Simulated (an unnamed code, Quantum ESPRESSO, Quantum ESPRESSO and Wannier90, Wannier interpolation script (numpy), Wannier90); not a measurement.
# Fe4N: anomalous Hall and Nernst conductivities from Wannier functions

Aim: the intrinsic anomalous Hall and Nernst conductivities of Fe4N, and how far they are converged.

Method: PBE, plane waves, spinors with spin–orbit coupling; Wannier interpolation, in Quantum ESPRESSO and Wannier90.

Report form: the programs' logs are mostly left out.

### 1. The structure

The structure is cubic, space group Pm-3m (No. 221). Conventional cell: a = 3.674 Å, b = 3.674 Å, c = 3.674 Å, α = 90.00°, β = 90.00°, γ = 90.00°. Nearest to Fe lie 2 N at 1.84 Å. Nearest to Fe lie 12 Fe at 2.60 Å. Nearest to N lie 6 Fe at 1.84 Å. Farther neighbours and most contacts between anions are not listed.

The cell is taken from the Materials Project. The cell comes from a database of computed structures and need not be a phase that has been made.

### 2. The state with spin–orbit coupling

Without spin–orbit coupling the anomalous Hall conductivity of a collinear magnet vanishes, so the run uses two-component states. It also sets the energy scale for the windows of the Wannier step. With the coupling on, the direction of the moments lowers the symmetry and decides which components may be finite.

Starting order: parallel moments, majority spin along (0.00, 0.00, 1.00).

The input, scf.in:

```
&control
  calculation = 'scf', prefix = 'w', outdir = './tmp', pseudo_dir = './pseudo'
/
&system
  ibrav = 0, nat = 5, ntyp = 2
  ecutwfc = 77
  occupations = 'smearing', smearing = 'fd', degauss = 0.003675
  nbnd = 115
  noncolin = .true., lspinorb = .true.
  starting_magnetization(1) = 0.262, angle1(1) = 0.0000, angle2(1) = 0.0000
/
&electrons
  conv_thr = 1e-09, mixing_beta = 0.4, mixing_mode = 'plain', electron_maxstep = 100
/
CELL_PARAMETERS angstrom
 3.67367300 0.00000000 0.00000000
 0.00000000 3.67367300 0.00000000
 0.00000000 0.00000000 3.67367300
ATOMIC_SPECIES
 Fe 1.0 Fe.upf
 N 1.0 N.upf
ATOMIC_POSITIONS crystal
 Fe 0.00000000 0.50000000 0.50000000
 Fe 0.50000000 0.50000000 0.00000000
 Fe 0.50000000 0.00000000 0.50000000
 Fe 0.00000000 0.00000000 0.00000000
 N 0.50000000 0.50000000 0.50000000
K_POINTS automatic
 6 6 6 0 0 0
```

Launch:

```bash
$ OMP_NUM_THREADS=1 mpirun -n 16 pw.x -nk 8 -in scf.in > scf.out
```

Elapsed: 96 s, on 16 MPI ranks of Arm Neoverse V2, shared host; 23 min of CPU time.

Read from the output:

- Fermi energy: 19.11 eV
- magnetization: 0, 0, 9.3 μB
- absolute magnetization: 9.68 μB

Spin moment in the sphere by atom:

| atom | x (μB) | y (μB) | z (μB) | size |
| --- | --- | --- | --- | --- |
| Fe1 | 0.00 | 0.00 | 1.97 | 1.97 |
| Fe2 | 0.00 | 0.00 | 1.97 | 1.97 |
| Fe3 | 0.00 | 0.00 | 1.97 | 1.97 |
| Fe4 | 0.00 | 0.00 | 2.67 | 2.67 |
| N5 | 0.00 | 0.00 | 0.03 | 0.03 |

The run ends ferromagnetic, in the typed pattern.

### 3. Reference path

A path that lies mostly off the mesh serves as the test of the interpolation.

The input, bands.in:

```
&control
  calculation = 'bands', prefix = 'w', outdir = './tmp', pseudo_dir = './pseudo', verbosity = 'low'
/
&system
  ibrav = 0, nat = 5, ntyp = 2
  ecutwfc = 77
  occupations = 'smearing', smearing = 'fd', degauss = 0.003675
  nbnd = 115
  noncolin = .true., lspinorb = .true.
  starting_magnetization(1) = 0.262, angle1(1) = 0.0000, angle2(1) = 0.0000
/
&electrons
  conv_thr = 1e-09, mixing_beta = 0.4, mixing_mode = 'plain', electron_maxstep = 100, diago_full_acc = .true.
/
CELL_PARAMETERS angstrom
 3.67367300 0.00000000 0.00000000
 0.00000000 3.67367300 0.00000000
 0.00000000 0.00000000 3.67367300
ATOMIC_SPECIES
 Fe 1.0 Fe.upf
 N 1.0 N.upf
ATOMIC_POSITIONS crystal
 Fe 0.00000000 0.50000000 0.50000000
 Fe 0.50000000 0.50000000 0.00000000
 Fe 0.50000000 0.00000000 0.50000000
 Fe 0.00000000 0.00000000 0.00000000
 N 0.50000000 0.50000000 0.50000000
K_POINTS crystal_b
6
 0.00000000 0.00000000 0.00000000 10
 0.00000000 0.50000000 0.00000000 10
 0.50000000 0.50000000 0.00000000 10
 0.00000000 0.00000000 0.00000000 10
 0.50000000 0.50000000 0.50000000 10
 0.00000000 0.50000000 0.00000000 10
```

Launch:

```bash
$ OMP_NUM_THREADS=1 mpirun -n 16 pw.x -nk 8 -in bands.in > bands.out
```

It took 66 s on 16 MPI ranks; 16 min of CPU time.

### 4. Non-self-consistent run

This interface needs every point of a uniform mesh, without symmetry, and many empty states for the outer window.

The input, nscf.in:

```
&control
  calculation = 'nscf', prefix = 'w', outdir = './tmp', pseudo_dir = './pseudo', verbosity = 'low'
/
&system
  ibrav = 0, nat = 5, ntyp = 2
  ecutwfc = 77
  occupations = 'smearing', smearing = 'fd', degauss = 0.003675
  nbnd = 194
  noncolin = .true., lspinorb = .true.
  starting_magnetization(1) = 0.262, angle1(1) = 0.0000, angle2(1) = 0.0000
  nosym = .true., noinv = .true.
/
&electrons
  conv_thr = 1e-09, mixing_beta = 0.4, mixing_mode = 'plain', electron_maxstep = 100, diago_full_acc = .true.
/
CELL_PARAMETERS angstrom
 3.67367300 0.00000000 0.00000000
 0.00000000 3.67367300 0.00000000
 0.00000000 0.00000000 3.67367300
ATOMIC_SPECIES
 Fe 1.0 Fe.upf
 N 1.0 N.upf
ATOMIC_POSITIONS crystal
 Fe 0.00000000 0.50000000 0.50000000
 Fe 0.50000000 0.50000000 0.00000000
 Fe 0.50000000 0.00000000 0.50000000
 Fe 0.00000000 0.00000000 0.00000000
 N 0.50000000 0.50000000 0.50000000
K_POINTS crystal
64
 0.0000000000 0.0000000000 0.0000000000 0.01562500
 0.0000000000 0.0000000000 0.2500000000 0.01562500
 0.0000000000 0.0000000000 0.5000000000 0.01562500
 ... (the rest of the uniform mesh)
```

Launch:

```bash
$ OMP_NUM_THREADS=1 mpirun -n 16 pw.x -nk 8 -in nscf.in > nscf.out
```

Elapsed: 3.2 min, on 16 MPI ranks; 47 min of CPU time.

### 5. The interface to Wannier90

Overlaps between neighbouring points give spreads and the position operator; the spin matrices serve the spin current.

The input, pw2wan.in:

```
&inputpp
  outdir = './tmp', prefix = 'w', seedname = 'w'
  write_mmn = .true., write_amn = .true., write_spn = .true., spn_formatted = .true.
/
```

Launch:

```bash
$ OMP_NUM_THREADS=1 mpirun -n 16 pw2wannier90.x -in pw2wan.in > pw2wannier90.out
```

It took 34 s on 16 MPI ranks.

### 6. Subspace and localisation

Wannier90 first disentangles the subspace, then fixes the gauge.

The input, w.win:

```
num_wann = 80
num_bands = 162
exclude_bands = 1-32
dis_win_max = 71.98
dis_froz_max = 22.11
dis_num_iter = 200
dis_conv_tol = 1e-7
dis_mix_ratio = 0.8
num_iter = 200
conv_tol = 1e-6
conv_window = 4
num_print_cycles = 50
guiding_centres = true
spinors = true
spn_formatted = true
write_u_matrices = true
begin projections
f=0.000000,0.500000,0.500000:s;p;d
f=0.500000,0.500000,0.000000:s;p;d
f=0.500000,0.000000,0.500000:s;p;d
f=0.000000,0.000000,0.000000:s;p;d
f=0.500000,0.500000,0.500000:s;p
end projections
begin unit_cell_cart
ang
 3.67367300 0.00000000 0.00000000
 0.00000000 3.67367300 0.00000000
 0.00000000 0.00000000 3.67367300
end unit_cell_cart
begin atoms_frac
Fe 0.00000000 0.50000000 0.50000000
Fe 0.50000000 0.50000000 0.00000000
Fe 0.50000000 0.00000000 0.50000000
Fe 0.00000000 0.00000000 0.00000000
N 0.50000000 0.50000000 0.50000000
end atoms_frac
mp_grid = 4 4 4
begin kpoints
 0.0000000000 0.0000000000 0.0000000000
 0.0000000000 0.0000000000 0.2500000000
 0.0000000000 0.0000000000 0.5000000000
 ... (the rest of the uniform mesh)
end kpoints
```

Launch:

```bash
$ OMP_NUM_THREADS=1 mpirun -n 16 wannier90.x w > wannier90.out
```

Numbers from this step:

* gauge-invariant spread: 41.09 Å²
* diagonal spread: 0.001436 Å²
* off-diagonal spread: 12.23 Å²
* total spread: 53.33 Å²

### 7. Check of the interpolation

Before any sum the model is held against the path.

The input, w.win:

```
(the same file with)
geninterp = true
```

Launch:

```bash
$ OMP_NUM_THREADS=1 postw90.x w > geninterp.out
```

Wannier model against the run's bands. Electronic bands along the path, in eV, zero at the Fermi level; # counts the bands kept:

| point | #30 | #31 | #32 | #33 | #34 | #35 | #36 | #37 |
| --- | --- | --- | --- | --- | --- | --- | --- | --- |
| Γ | -0.64 | -0.56 | -0.54 | -0.51 | 0.17 | 0.17 | 1.79 | 1.81 |
| halfway | -0.77 | -0.65 | -0.26 | -0.25 | 0.18 | 0.19 | 1.22 | 1.22 |
| X | -0.67 | -0.64 | -0.22 | 0.10 | 0.12 | 0.12 | 0.42 | 0.42 |
| halfway | -0.91 | -0.51 | -0.13 | -0.12 | 0.00 | 0.38 | 0.50 | 0.72 |
| M | -0.66 | -0.63 | -0.03 | 0.05 | 0.18 | 0.39 | 0.60 | 0.72 |
| halfway | -0.53 | -0.36 | -0.19 | -0.12 | -0.08 | 0.03 | 1.06 | 1.06 |
| Γ | -0.64 | -0.56 | -0.54 | -0.51 | 0.17 | 0.17 | 1.79 | 1.81 |
| halfway | -0.65 | -0.63 | 0.07 | 0.09 | 0.44 | 0.45 | 0.49 | 0.57 |
| R | -0.73 | -0.73 | -0.62 | -0.61 | -0.58 | -0.25 | -0.24 | 1.50 |
| halfway | -0.88 | -0.72 | -0.35 | 0.00 | 0.07 | 0.09 | 0.73 | 1.18 |
| X | -0.67 | -0.64 | -0.22 | 0.10 | 0.12 | 0.12 | 0.42 | 0.42 |

The same for DFT:

| point | #30 | #31 | #32 | #33 | #34 | #35 | #36 | #37 |
| --- | --- | --- | --- | --- | --- | --- | --- | --- |
| Γ | -0.64 | -0.56 | -0.54 | -0.51 | 0.17 | 0.17 | 1.79 | 1.81 |
| X | -0.67 | -0.64 | -0.22 | 0.10 | 0.12 | 0.12 | 0.42 | 0.42 |
| M | -0.66 | -0.63 | -0.03 | 0.05 | 0.18 | 0.39 | 0.60 | 0.72 |
| Γ | -0.64 | -0.56 | -0.54 | -0.51 | 0.17 | 0.17 | 1.79 | 1.81 |
| R | -0.73 | -0.73 | -0.62 | -0.61 | -0.58 | -0.25 | -0.24 | 1.50 |
| X | -0.67 | -0.64 | -0.22 | 0.10 | 0.12 | 0.12 | 0.42 | 0.42 |

Numbers from this step:

```yaml
miss_along_the_path_near_the_fermi_energy_r_m_s: 0.0071 eV
miss_along_the_path_near_the_fermi_energy_largest: 0.0891 eV
```

### 8. Hall conductivity by postw90

postw90 sums the same curvature point by point at zero temperature, here on a coarse mesh as a check of size and sign.

The input, w.win:

```
(the same file with)
berry = true
berry_task = ahc
berry_kmesh = 20 20 20
berry_curv_adpt_kmesh = 3
berry_curv_adpt_kmesh_thresh = 50
fermi_energy_min = 18.1060
fermi_energy_max = 20.1060
fermi_energy_step = 0.1
```

Launch:

```bash
$ OMP_NUM_THREADS=1 mpirun -n 16 postw90.x w > ahc.out
```

T = 0 K, mesh [20, 20, 20]. Anomalous Hall conductivity against shift of the Fermi energy, zero at the Fermi energy typed for the model:

| shift of the Fermi energy (eV) | yz (S/cm) | zx (S/cm) | xy (S/cm) |
| --- | --- | --- | --- |
| -1.000 | 7.1 | 10.7 | -271 |
| -0.900 | 83 | 63.7 | -356 |
| -0.800 | 23.4 | 40.7 | -375 |
| -0.700 | -26.3 | -77.9 | -859 |
| -0.600 | -2.6 | -4.2 | -662 |
| -0.500 | 0.6 | -3.7 | -326 |
| -0.400 | 2 | 5.4 | -350 |
| -0.300 | -2.3 | -8.6 | -134 |
| -0.200 | 8.8 | 6.6 | -767 |
| -0.100 | -16.8 | 8.1 | -1382 |
| 0.000 | 30.6 | 28.8 | -980 |
| 0.100 | -6.2 | -9.6 | -1118 |
| 0.200 | 10.3 | -14.5 | -491 |
| 0.300 | 4.6 | -6 | -572 |
| 0.400 | -0.1 | 13.7 | -352 |
| 0.500 | 3.6 | 25 | -582 |
| 0.600 | -99.3 | 2 | -695 |
| 0.700 | -0.7 | -4.2 | -365 |
| 0.800 | -6.9 | -5 | -502 |
| 0.900 | -11.6 | 3.4 | -623 |
| 1.000 | 2.4 | 5.9 | -251 |

The scan is centred on the Fermi energy typed for the model. At zero temperature and on this coarse mesh it is a rough check: at zero shift it gives (31, 29, -980) S/cm, and the dense sum at 300 K, made further on, gives (0, 0, -1264).

### 9. Interpolation on dense meshes

Now the model is summed over the zone. Several meshes show the convergence; the finer ones use the symmetry of the state to skip equivalent points.

A script takes Wannier90's subspace and gauge as they are, with no iterations of its own, and reads the exact spin matrices. Pairs of states closer than 0.02 eV are damped in the spin and orbital sums (the key broadening serves the optics alone). Meshes are rounded to multiples of the Wannier mesh, and the results are averaged over the point group, which imposes its zeros and equalities. Vectors are given as (σ_yz, σ_zx, σ_xy). The axis is that of the majority spin, which the programs print as a positive magnetization (up less down electrons); the magnetic moment of electrons points against their spin, so papers that count along it give the other sign.

The input, berry.in:

```
seed = w
model = wannier90
reduce_mesh = true
fermi_energy = 19.10597
temperature = 300
threads = 16
electrons = 37
moments = 0.000 -0.000 1.967  -0.000 0.000 1.967  -0.000 -0.000 1.967  -0.000 -0.000 2.667  0.000 -0.000 0.034
meshes = 28 28 28  56 56 56  84 84 84
outer_window = 0.5 71.98
frozen_window = 0.5 22.11
broadening = 0.2
plane = -0.5 -0.5 -0.0  1 0 0  0 1 0
plane_points = 61
node_window = 0.2
node_mesh = 10
```

Launch:

```bash
$ python berry.py berry.in
```

Wall time 4.1 min (16 threads); peak memory 1.1 GiB; 39 min of CPU time.

The model follows the run's bands within 1.5 eV of the Fermi energy to 7.1 meV r.m.s. and 89 meV at worst, inside the 50 and 400 meV that were set as limits.

On the meshes from coarse to fine the Hall conductivity along the spin axis at 300 K reads -1171, -1332 and -1264 S/cm. The last step changes it by about 5 %.

On the meshes from coarse to fine the spin Hall component z:xy at 300 K reads -2, -19 and -22 (hbar/e) S/cm. The value is small, and the last step changes it by about 3.

T = 300 K, mesh [84, 84, 84]. The anomalous Hall conductivity, xy by shift of the Fermi energy, zero at the neutral filling:

shift of the Fermi energy (eV), anomalous Hall conductivity, xy (S/cm) and a bar from the least value:
```
    -1.50       -433 ####################
    -1.40      -1129 #######
    -1.35      -1096 ########
    -1.25       -168 #########################
    -1.20       -100 ##########################
    -1.10         93 ##############################
    -1.00       -158 #########################
    -0.95       -448 ####################
    -0.85       -548 ##################
    -0.75       -537 ##################
    -0.70       -732 ###############
    -0.60       -519 ###################
    -0.55       -375 #####################
    -0.45       -233 ########################
    -0.35       -151 #########################
    -0.30        -99 ##########################
    -0.20      -1014 ##########
    -0.10      -1532 
    -0.05      -1423 ##
     0.00      -1264 #####
     0.05      -1058 #########
     0.10       -883 ############
     0.20       -805 #############
     0.30       -703 ###############
     0.35       -618 #################
     0.45       -596 #################
     0.55       -717 ###############
     0.60       -711 ###############
     0.70       -410 #####################
     0.75       -415 #####################
     0.85       -698 ###############
     0.95       -516 ###################
     1.00       -384 #####################
     1.10       -249 ########################
     1.20       -187 #########################
     1.25       -450 ####################
     1.35       -834 #############
     1.40       -749 ##############
     1.50       -203 #########################
```

T = 300 K, mesh [84, 84, 84]. Spin Hall conductivity, z:xy against shift of the Fermi energy, zero at the neutral filling:

| shift of the Fermi energy (eV) | spin Hall conductivity, z:xy ((hbar/e) S/cm) |
| --- | --- |
| -1.50 | -232 |
| -1.40 | -366 |
| -1.30 | -174 |
| -1.20 | 23.9 |
| -1.10 | 99.6 |
| -1.00 | 249 |
| -0.90 | 417 |
| -0.80 | 95.8 |
| -0.65 | -108 |
| -0.55 | -114 |
| -0.45 | -32.3 |
| -0.35 | 49.7 |
| -0.25 | -13.4 |
| -0.15 | -159 |
| -0.05 | -60.9 |
| 0.00 | -22.5 |
| 0.05 | -87.4 |
| 0.15 | -154 |
| 0.25 | -208 |
| 0.35 | -179 |
| 0.45 | -57.9 |
| 0.55 | -74.5 |
| 0.65 | -128 |
| 0.80 | -189 |
| 0.90 | -244 |
| 1.00 | -59.9 |
| 1.10 | 9.2 |
| 1.20 | -5.2 |
| 1.30 | -138 |
| 1.40 | -82 |
| 1.50 | 152 |

Sign(Ω) log10(1 + |Ω|/Å²), Ω along z of the filled states over k along [1.0, 0.0, 0.0] and k along [0.0, 1.0, 0.0].

Ten even steps from '0' (-0.84) to '9' (2.02), each cell a mean:
```
997333333333333433333333333799
987433333333334433333333333578
444313333334432234433333333333
333233333344541145443333333333
333332013455554455654321233333
333332224554333444455432233333
333333345333333333334554333333
333344553333333333333465443333
333445543333333333333345544333
333445543333333333333345554333
444313543333333333333345523444
344313533333333333333345423443
344444533333333333333345554433
333445543333333333333345544333
333334553333333333333355443333
333333345433333333334543333333
333332234544444444455433333333
333332123455555655554334233333
333233333344441145443333334333
554423333334444334433333355455
887333333333444433333333334789
997333333333343433333333333799
```
Columns: k along [1.0, 0.0, 0.0] from -0.5 to 0.5; rows upwards: k along [0.0, 1.0, 0.0] from -0.5 to 0.5.

(Continued in part 2 of 2.)

[Logs and program files are shortened in this print: banners, set-up blocks, solver, clock and traceback lines can be left out without a mark of their own.]

[Logs are printed without paths, hosts, clocks, repeated set-up lines and the standing remarks that a program may print on its own settings, such as how far it seeks lower states.]

[Hosts, paths, dates, database ids (printed as entryN), source tags and the programs' standing remarks are cut or masked in the printed files.]

[Where a cell is said to come from a database of computed structures, the database is the Materials Project.]

[Lattice constants of own cells that a recipe calls measured were typed without a cited source.]

[This study's Quantum ESPRESSO runs used version 7.5.]
